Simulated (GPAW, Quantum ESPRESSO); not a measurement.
# O K ELNES/XANES of CdO (Monteponite, Fm-3m) from DFT, part 2 of 4

Aim: the O K edge of CdO (Monteponite, Fm-3m) by two routes, a Lanczos recursion (XSpectra) and a sum over empty bands (GPAW), to see which features are robust.

Quantum ESPRESSO 7.5 and GPAW 26.7.0; core-hole supercells, plane-wave PAW PBE.

So far. Step 2 (Ground state of the crystal (Quantum ESPRESSO)): On this mesh the highest filled and lowest empty levels lie 0.59 eV apart, but the smearing tails reach them, so the set-up went on as for a metal, with the excited electron kept in a neutral cell. Step 3 (Spectrum without a core hole, O atom 2 (Quantum …): Main maxima below 24 eV (height): 4.7 eV (1.83), 5.6 eV (1.94), 8.6 eV (2.75) and 12.6 eV (1.38). A K edge sees empty p states on the absorber.

## Step 6: The atom with a core hole (Quantum ESPRESSO)

Level of this step: all-electron atom with a core hole and its PAW potential, PBE, scalar-relativistic (Quantum ESPRESSO).

The final state has one core electron fewer, so a PAW data set is made for an atom with that hole.

O.pbe-n-kjpaw-1sch.ld1.in

```
&input
   title='O', zed=8., rel=1, iswitch=3, dft='PBE',
   config='1s1 2s2 2p5'
/
&inputp
   file_pseudopw='O.pbe-n-kjpaw-1sch.UPF', author='',
   lpaw=.true.,
   pseudotype=3,
   lloc=-1,
   rcloc=1.1,
   which_augfun='PSQ',
   rmatch_augfun_nc=.true.,
   nlcc=.true.,
   new_core_ps=.true.,
   rcore=0.7,
   tm=.true.,
   zval=7,
   lgipaw_reconstruction=.true., use_paw_as_gipaw=.true.
/
4
2S  1  0  2.00  0.00  1.00  1.30  0.0
2S  1  0  0.00  1.00  1.00  1.30  0.0
2P  2  1  5.00  0.00  0.90  1.35  0.0
2P  2  1  0.00  0.05  0.90  1.35  0.0
```

Command:

```
$ ld1.x < O.pbe-n-kjpaw-1sch.ld1.in > O.pbe-n-kjpaw-1sch.ld1.out
```

Output:

```text
     [... banner and references ...]
PAW data will be used for GIPAW calculation
     --------------------------- All-electron run ----------------------------

     O
     scalar relativistic calculation

     atomic number is  8.00
     dft =PBE   lsd =0 sic =0 latt =0  beta=0.20 tr2=1.0E-14
     Exchange-correlation= PBE
                           (   1   4   3   4   0   0   0)
     mesh =1095 r(mesh) =  99.04343 a.u. xmin = -7.00 dx = 0.01250
     1 Ry =  13.60569312 eV, c = 137.03599908

     n l     nl                  e(Ry)          e(Ha)          e(eV)
     1 0     1S 1( 1.00)       -42.2555       -21.1277      -574.9151
     2 0     2S 1( 2.00)        -1.9484        -0.9742       -26.5092
     2 1     2P 1( 5.00)        -0.8534        -0.4267       -11.6109

     final scf error:  9.0E-15 reached in  28 iterations

     Etot =    -110.691273 Ry,     -55.345636 Ha,   -1506.031488 eV

     Ekin =     110.377054 Ry,      55.188527 Ha,    1501.756329 eV
     Encl =    -271.747232 Ry,    -135.873616 Ha,   -3697.309445 eV
     Eh   =      64.143532 Ry,      32.071766 Ha,     872.717207 eV
     Exc  =     -13.464627 Ry,      -6.732313 Ha,    -183.195579 eV

     normalization and overlap integrals

     s(1S/1S) =  1.000000  <r> =   0.1922  <r2> =    0.0497  r(max) =   0.1266
     s(1S/2S) = -0.000243
     s(2S/2S) =  1.000000  <r> =   1.0648  <r2> =    1.3830  r(max) =   0.8151
     s(2P/2P) =  1.000000  <r> =   1.0977  <r2> =    1.6069  r(max) =   0.7104

     ------------------------ End of All-electron run ------------------------

     --------------------- Generating PAW atomic setup --------------------

      Generating local potential from pseudized AE potential:
      Matching radius rcloc =   1.1000

[...]
(   1   4   3   4   0   0   0)
     mesh =1095 r(mesh) =  99.04343 a.u. xmin = -7.00 dx = 0.01250
     1 Ry =  13.60569312 eV, c = 137.03599908

     n l     nl                  e(Ry)          e(Ha)          e(eV)
[...]
final scf error:  9.0E-15 reached in  28 iterations

     Etot =    -110.691273 Ry,     -55.345636 Ha,   -1506.031488 eV

     Ekin =     110.377054 Ry,      55.188527 Ha,    1501.756329 eV
     Encl =    -271.747232 Ry,    -135.873616 Ha,   -3697.309445 eV
     Eh   =      64.143532 Ry,      32.071766 Ha,     872.717207 eV
     Exc  =     -13.464627 Ry,      -6.732313 Ha,    -183.195579 eV

     normalization and overlap integrals

     s(1S/1S) =  1.000000  <r> =   0.1922  <r2> =    0.0497  r(max) =   0.1266
     s(1S/2S) = -0.000243
     s(2S/2S) =  1.000000  <r> =   1.0648  <r2> =    1.3830  r(max) =   0.8151
     s(2P/2P) =  1.000000  <r> =   1.0977  <r2> =    1.6069  r(max) =   0.7104

     ------------------------ End of All-electron run ------------------------

     ---------------------- Testing the pseudopotential ----------------------

     O
     scalar relativistic calculation

     atomic number is  8.00   valence charge is  7.00
     dft = SLA  PW   PBX  PBC   lsd =0 sic =0 latt =0  beta=0.20 tr2=1.0E-14
     mesh =1095 r(mesh) =  99.04343 xmin = -7.00 dx = 0.01250

     n l     nl             e AE (Ry)        e PS (Ry)    De AE-PS (Ry)
     1 0     2S   1( 2.00)       -1.94839       -1.94839        0.00000
     2 1     2P   1( 5.00)       -0.85338       -0.85339        0.00001

     eps = 6.0E-18  iter =  4

     Etot =    -110.691273 Ry,     -55.345636 Ha,   -1506.031488 eV
     Etotps =   -51.563652 Ry,     -25.781826 Ha,    -701.559225 eV

     Ekin =      48.398334 Ry,      24.199167 Ha,     658.492884 eV
     Encl =    -128.343327 Ry,     -64.171663 Ha,   -1746.199920 eV
     Ehrt =      41.845963 Ry,      20.922981 Ha,     569.343330 eV
     Ecxc =     -13.464622 Ry,      -6.732311 Ha,    -183.195520 eV
     (Ecc =      -0.076871 Ry,      -0.038436 Ha,      -1.045890 eV)

     ---------------------- End of pseudopotential test ----------------------
```

Run time: 0.68 s. Hardware: 1 MPI rank of Arm Neoverse V2, shared host; peak memory 0.12 GiB.

Removing the core electron and adding it to the valence shell costs the free atom 534.9 eV.

## Step 7: Supercell with XCH, O atom 2 (Quantum ESPRESSO)

The holes are 5.8 Å apart. The excited electron is kept in the cell, where it fills the lowest empty states and screens the hole.

scf.in

```
&control
   calculation='scf', prefix='x', pseudo_dir='../pp', outdir='tmp', tprnfor=.true.
/
&system
   ibrav=0, nat=12, ntyp=3, nbnd=68
   ecutwfc=50, ecutrho=560
   occupations='smearing', smearing='mv', degauss=0.015
/
&electrons
   conv_thr=1.2e-07, electron_maxstep=120
   mixing_beta=0.5
/
ATOMIC_SPECIES
Cd 1.0 Cd.pbe-n-kjpaw.UPF
O0 1.0 O.pbe-n-kjpaw-1sch.UPF
O 1.0 O.pbe-n-kjpaw.UPF
CELL_PARAMETERS angstrom
  2.34950000 4.69900000 2.34950000
  4.69900000 -2.34950000 -2.34950000
  -2.34950000 4.69900000 -2.34950000
ATOMIC_POSITIONS crystal
Cd   0.00000000 0.00000000 0.00000000
Cd   0.50000000 0.33333333 0.16666667
Cd   0.00000000 0.66666667 0.33333333
Cd   0.00000000 0.33333333 0.66666667
Cd   0.50000000 0.66666667 0.83333333
Cd   0.50000000 0.00000000 0.50000000
O0   0.75000000 0.00000000 0.75000000
O    0.25000000 0.33333333 0.91666667
O    0.75000000 0.66666667 0.08333333
O    0.75000000 0.33333333 0.41666667
O    0.25000000 0.66666667 0.58333333
O    0.25000000 0.00000000 0.25000000
K_POINTS automatic
5 5 5 0 0 0
```

Command:

```
$ OMP_NUM_THREADS=1 mpirun --oversubscribe --bind-to none -np 4 pw.x -nk 4 -in scf.in > scf.out
```

Output:

```text
     [... banner and references ...]
[banner, memory and clock lines left out]
using ibrav=0 with symmetry is DISCOURAGED, use correct ibrav instead

     G-vector sticks info

     bravais-lattice index     =            0
     lattice parameter (alat)  =      10.8755  a.u.
     unit-cell volume          =    1050.2778 (a.u.)^3
     number of atoms/cell      =           12
     number of atomic types    =            3
     number of electrons       =       109.00
     number of Kohn-Sham states=           68
     kinetic-energy cutoff     =      50.0000  Ry
     charge density cutoff     =     560.0000  Ry
     scf convergence threshold =      1.2E-07
     mixing beta               =       0.5000
     number of iterations used =            8  plain     mixing
     Exchange-correlation= SLA  PW   PBX  PBC
                           (   1   4   3   4   0   0   0)

     celldm(1)=  10.875518  celldm(2)=   0.000000  celldm(3)=   0.000000
     celldm(4)=   0.000000  celldm(5)=   0.000000  celldm(6)=   0.000000

     crystal axes: (cart. coord. in units of alat)
               a(1) = (   0.408248   0.816497   0.408248 )
               a(2) = (   0.816497  -0.408248  -0.408248 )
               a(3) = (  -0.408248   0.816497  -0.408248 )

     reciprocal axes: (cart. coord. in units 2 pi/alat)
               b(1) = (  0.612372  0.612372  0.612372 )
               b(2) = (  0.816497 -0.000000 -0.816497 )
               b(3) = ( -0.204124  0.612372 -1.020621 )

     PseudoPot. #1 for Cd:     Pseudo is Projector augmented-wave + core cor, Zval = 12.0

     ../pp/O.pbe-n-kjpaw-1sch.UPF
     Pseudo is Projector augmented-wave + core cor, Zval =  7.0
[...]
Davidson diagonalization with overlap
     ethr =  1.51E-10,  avg # of iterations =  5.0

     End of self-consistent calculation

          k = 0.0000 0.0000 0.0000 (  6271 PWs)   bands (ev):

   -10.5299  -6.8787  -6.3075  -6.2367  -6.2077  -6.2063   2.2119   2.3770
     2.3984   2.9497   2.9801   3.0179   3.0216   3.1082   3.2716   3.3179
     3.3236   3.3474   3.3874   3.4620   3.5026   3.5129   3.5145   3.5319
[...]
9.1163   9.2126   9.3254   9.5480   9.5950  10.0631  10.1073  14.5301
    15.8622  15.9334  16.4444  16.5831  16.9561  17.2869  17.4386  17.6565
    17.8116  18.5839  19.0372  19.1772

     [... bands of 38 further k-points ...]

     the Fermi energy is    12.7004 ev

!    total energy              =   -2551.09935677 Ry
     total all-electron energy =    -67999.758052 Ry
     estimated scf accuracy    <       0.00000002 Ry
     smearing contrib. (-TS)   =      -0.00028779 Ry
     internal energy E=F+TS    =   -2551.09906898 Ry

     The total energy is F=E-TS. E is the sum of the following terms:
     one-electron contribution =     -87.59078362 Ry
     hartree contribution      =     160.48696880 Ry
     xc contribution           =    -184.62071570 Ry
     ewald contribution        =    -673.08341270 Ry
     one-center paw contrib.   =   -1766.29112576 Ry

     convergence has been achieved in  13 iterations

     Forces acting on atoms (cartesian axes, Ry/au):

     atom    1 type  1   force =     0.00137595    0.03640017    0.00137595
     atom    2 type  1   force =    -0.00159212   -0.00151825   -0.03647529
     atom    3 type  1   force =     0.00159212    0.00151825    0.03647529
[...]
atom   11 type  3   force =     0.00843392   -0.00000000   -0.00843392
     atom   12 type  3   force =     0.00000000    0.00000000    0.00000000

     Total force =     0.091013     Total SCF correction =     0.000238

     XML data file, charge density, pseudopotentials, collected wavefunctions
```

The job ended after 2.7 min (4 MPI ranks; peak memory 0.41 GiB).

Energy with the hole: -925183.841 eV, cores included.

## Step 8: Spectrum with XCH, O atom 2 (Quantum ESPRESSO)

The Lanczos recursion gives the spectrum without computing empty bands; each polarisation needs a run of its own on the full k mesh. xe0 is set between filled and empty states, and states below it are cut, here at the Fermi level, which holds the excited electron. The file of filecore holds the core orbital, taken from the hole-free data set.

xspectra.in

```
&input_xspectra
   calculation='xanes_dipole', edge='K'
   prefix='x', outdir='tmp', xiabs=2, xe0=12.7004
   xonly_plot=.false., x_save_file='xanes.sav'
   xniter=3000, xcheck_conv=20, xerror=0.005
   xcoordcrys=.false., xepsilon(1)=1, xepsilon(2)=0, xepsilon(3)=0
/
&plot
   xnepoint=413, xemin=-10, xemax=45, terminator=.true., cut_occ_states=.true.
   xgamma=0.4
/
&pseudos
   filecore='../O.wfc'
/
&cut_occ
   cut_desmooth=0.1, cut_stepl=0.05, cut_stepu=0.05, cut_ierror=1e-5
/
6 6 6 0 0 0
```

xspectra_1.in, as its differences from xspectra.in of step 8:

```diff
@@ -5,3 +5,3 @@
    xniter=3000, xcheck_conv=20, xerror=0.005
-   xcoordcrys=.false., xepsilon(1)=1, xepsilon(2)=0, xepsilon(3)=0
+   xcoordcrys=.false., xepsilon(1)=0, xepsilon(2)=1, xepsilon(3)=0
 /
```

Command:

```
$ OMP_NUM_THREADS=1 mpirun --oversubscribe --bind-to none -np 4 xspectra.x -nk 4 -in xspectra.in > xspectra.out
```

Output:

```text
     [... banner and references ...]
Reading input_file

     calculation: xanes_dipole

     xepsilon  [cartesian coordinates]:   1.000000   0.000000   0.000000

     xonly_plot: FALSE
        => complete calculation: Lanczos + spectrum plot

     filecore (core-wavefunction file): ../O.wfc

     main plot parameters:
        cut_occ_states: TRUE
        gamma_mode:  constant
        -> using xgamma [eV]:  0.40
        xemin [eV]: -10.00
        xemax [eV]:  45.00
        xnepoint:  413
        xe0 [eV]:  12.700400 (energy zero read in input file)

     WARNING: variable ef_r is obsolete

                      Reading SCF save directory: x.save

     tmp/x.save/

     Exchange-correlation= PBE
                           (   1   4   3   4   0   0   0)

     G-vector sticks info

                           Getting the Fermi energy

     From SCF save directory:
        ehomo [eV]:   12.8810 (highest occupied level)
        elumo [eV]:   13.1278 (lowest occupied level)
        ef    [eV]:   12.8810

     -> ef (in eV) will be written in x_save_file

                           Energy zero of the spectrum

     -> ef will NOT be used as energy zero of the spectrum
       (because xe0 read in input file)

     G-vector sticks info

     bravais-lattice index     =            0
     lattice parameter (alat)  =      10.8755  a.u.
     unit-cell volume          =    1050.2778 (a.u.)^3
     number of atoms/cell      =           12
     number of atomic types    =            3
     number of electrons       =       109.00
     number of Kohn-Sham states=           68
     kinetic-energy cutoff     =      50.0000  Ry
     charge density cutoff     =     560.0000  Ry
     Exchange-correlation= PBE
                           (   1   4   3   4   0   0   0)

     celldm(1)=  10.875518  celldm(2)=   0.000000  celldm(3)=   0.000000
     celldm(4)=   0.000000  celldm(5)=   0.000000  celldm(6)=   0.000000

     crystal axes: (cart. coord. in units of alat)
               a(1) = (   0.408248   0.816497   0.408248 )
               a(2) = (   0.816497  -0.408248  -0.408248 )
               a(3) = (  -0.408248   0.816497  -0.408248 )

     reciprocal axes: (cart. coord. in units 2 pi/alat)
               b(1) = (  0.612372  0.612372  0.612372 )
               b(2) = (  0.816497  0.000000 -0.816497 )
               b(3) = ( -0.204124  0.612372 -1.020621 )

     PseudoPot. #1 for Cd:     Pseudo is Projector augmented-wave + core cor, Zval = 12.0

     ../pp/O.pbe-n-kjpaw-1sch.UPF
     Pseudo is Projector augmented-wave + core cor, Zval =  7.0
     Shape of augmentation charge: PSQ
     Using radial grid of 1095 points,  4 beta functions with:
                l(1) =   0
                l(2) =   0
                l(3) =   1
                l(4) =   1
     Q(r) pseudized with 0 coefficients

     ../pp/O.pbe-n-kjpaw.UPF
     Pseudo is Projector augmented-wave + core cor, Zval =  6.0
     Shape of augmentation charge: PSQ
     Using radial grid of 1095 points,  4 beta functions with:
                l(1) =   0
                l(2) =   0
                l(3) =   1
                l(4) =   1
     Q(r) pseudized with 0 coefficients

     atomic species   valence    mass     pseudopotential
     Cd               12.00     1.00000     Cd( 1.00)
     O0                7.00     1.00000     O ( 1.00)
     O                 6.00     1.00000     O ( 1.00)

      4 Sym. Ops., with inversion, found

   Cartesian axes

     site n.     atom                  positions (alat units)
         1        Cd     tau(   1) = (   0.0000000   0.0000000   0.0000000  )
         2        Cd     tau(   2) = (   0.4082483   0.4082483   0.0000000  )
         3        Cd     tau(   3) = (   0.4082483  -0.0000000  -0.4082483  )
         4        Cd     tau(   4) = (  -0.0000000   0.4082483  -0.4082483  )
         5        Cd     tau(   5) = (   0.4082483   0.8164966  -0.4082483  )
         6        Cd     tau(   6) = (   0.0000000   0.8164966   0.0000000  )
         7        O0     tau(   7) = (  -0.0000000   1.2247449  -0.0000000  )
         8        O      tau(   8) = (  -0.0000000   0.8164966  -0.4082483  )
         9        O      tau(   9) = (   0.8164966   0.4082483   0.0000000  )
        10        O      tau(  10) = (   0.4082483   0.8164966   0.0000000  )
        11        O      tau(  11) = (   0.4082483   0.4082483  -0.4082483  )
        12        O      tau(  12) = (   0.0000000   0.4082483   0.0000000  )

     number of k points=   216  Marzari-Vanderbilt smearing, width (Ry)=  0.0150

     Number of k-points >= 100: set verbosity='high' to print them.

     Dense  grid:   234897 G-vectors     FFT dimensions: (  90,  81,  90)

     Smooth grid:    50215 G-vectors     FFT dimensions: (  50,  50,  50)

     The potential is recalculated from file :
     tmp/x.save/charge-density

     Starting wfcs are   78 atomic wfcs
     Checking if some PAW data can be deallocated...

               Reading core wavefunction file for the absorbing atom

     ../O.wfc successfully read

                              Attributing the PAW radii
                     for the absorbing atom [units: Bohr radius]

        PAW proj 1: r_paw(l= 0)= 1.95  (1.5*r_cut)
        PAW proj 2: r_paw(l= 0)= 1.95  (1.5*r_cut)
        PAW proj 3: r_paw(l= 1)= 2.03  (1.5*r_cut)
        PAW proj 4: r_paw(l= 1)= 2.03  (1.5*r_cut)

        NB: The calculation will not necessary use all these r_paw values.
            - For a edge in the electric-dipole approximation,
              only the r_paw(l=1) values are used.
            - For a K edge in the electric-quadrupole approximation,
              only the r_paw(l=2) values are used.

            - For a L2 or L3 edge in the electric-quadrupole approximation,

              all projectors (s, p and d) are used.

                          Starting XANES calculation
                     in the electric dipole approximation

     Method of calculation based on the Lanczos recursion algorithm
        - STEP 1: Construction of a kpoint-dependent Lanczos basis,
          in which the Hamiltonian is tridiagonal (each 'iter'
          corresponds to the calculation of one more Lanczos vector)
        - STEP 2: Calculation of the cross-section as a continued fraction
          averaged over the k-points.

     ... Begin STEP 1 ...

        Radial transition matrix element(s) used in the calculation of the
        initial vector of the Lanczos basis (|tilde{phi}_abs> normalized)
        | For PAW proj. (l=1) #1: radial matrix element =   0.158955460
        | For PAW proj. (l=1) #2: radial matrix element =   0.203554481

NB: the    54 k-point are not all listed below because npool=  4
        |-------------------------------------------------------------
        ! k-point #     1:  ( 0.0000,  0.0000,  0.0000),  0.0093,   1
        |-------------------------------------------------------------
 okvan= T
        |   Norm of the initial Lanczos vector: 0.10979347E+00
        |   Estimated error at iter     20:   1.00555834
        |   Estimated error at iter     40:   0.66641981
        |   Estimated error at iter     60:   0.52315230
        |   Estimated error at iter     80:   0.29201614
        |   Estimated error at iter    100:   0.20209333
[...]
!   => CONVERGED at iter    220 with error=  0.00465718
        |-------------------------------------------------------------
        ! k-point #     2:  (-0.0340,  0.1021, -0.1701),  0.0093,   1
        |-------------------------------------------------------------
 okvan= T
        |   Norm of the initial Lanczos vector: 0.10979979E+00
[...]
!   => CONVERGED at iter    400 with error=  0.00400428
        |-------------------------------------------------------------
     [... 51 further k-points ...]
        ! k-point #    54:  ( 0.2041,  0.6124, -1.0206),  0.0093,   1
        |-------------------------------------------------------------
 okvan= T
        |   Norm of the initial Lanczos vector: 0.10980309E+00
[...]
|   Estimated error at iter    380:   0.00756219
        |   Estimated error at iter    400:   0.00581658
        |   Estimated error at iter    420:   0.00871788
        !   => CONVERGED at iter    440 with error=  0.00312623

     Results of STEP 1 successfully written in x_save_file
     x_save_file name:
     ->  xanes.sav
     x_save_file version:  2

     ... End STEP 1 ...

     ... Begin STEP 2 ...

     The spectrum is calculated using the following parameters:
        xe0 [eV]:   12.7004
        the occupied states are elimintate from the spectrum
        xemin [eV]: -10.00
        xemax [eV]:  45.00
        xnepoint:  413
        constant broadening parameter [eV]:    0.400
        Core level energy [eV]:  -543.1
         (from electron binding energy of neutral atoms in X-ray data booklet)

     Cross-section successfully written in xanes.dat

     ... End STEP 2 ...

                                END JOB XSpectra
```

Elapsed: 5.2 min, on 4 MPI ranks; peak memory 0.3 GiB; 21 min of CPU time.

The O K spectrum, O atom 2, excited-electron core hole (neutral cell) (energy from the energy zero of the input (xe0, at the border of filled and empty states); intensity scaled to a mean of 1 over the first 20 eV; the points at xe0, where the cut of filled states can leave a spike, are interpolated):

```csv
E (eV),intensity
-2.00,0.08
-1.25,0.13
-0.50,0.24
0.25,0.69
1.00,1.28
1.75,1.99
2.50,2.11
3.25,1.92
4.00,1.85
4.75,1.90
5.50,2.09
6.25,1.80
7.00,1.35
7.75,0.90
8.50,0.68
9.25,0.86
10.00,1.20
10.75,0.78
11.50,0.48
12.25,0.41
13.00,0.37
13.75,0.37
14.50,0.32
15.25,0.32
16.00,0.31
16.75,0.39
17.50,0.53
18.25,0.61
19.00,0.70
19.75,0.71
20.50,1.00
21.25,1.84
22.00,2.52
22.75,2.51
23.50,2.07
24.25,1.16
25.00,0.76
25.75,1.04
26.50,0.72
27.25,0.46
28.00,0.34
28.75,0.38
29.50,0.57
30.25,0.84
31.00,0.97
31.75,1.21
```

Main maxima below 24 eV (height): 2.7 eV (2.12), 4.3 eV (2.01), 5.6 eV (2.12), 9.9 eV (1.21) and 22.4 eV (2.56). 

The total-energy difference is 537.49 eV. One term is added: -8.91 eV, since the hole is spin-paired here and a spin-polarised one costs that much less in the free atom (computed apart). The photon energy is then 528.58 eV. The functional leaves an error of a few eV in such absolute values.

(Continued in part 3 of 4.)

[Banner, clock and machine lines of the logs are left out without a mark of their own.]

[Logs are printed without paths, hosts, clocks, repeated set-up lines and the standing remarks that a program may print on its own settings, such as how far it seeks lower states.]

[Hosts, paths, dates, database ids (printed as entryN), source tags and the programs' standing remarks are cut or masked in the printed files.]

[Lists of maxima count a maximum above −3 eV only where it reaches 4 % of the highest in the window and stands out from its surroundings by 2 % of it (1.5 % where it reaches 55 %); shoulders and weaker maxima are passed over, and of the rest the first, up to two pre-edge ones and the few strongest are named.]
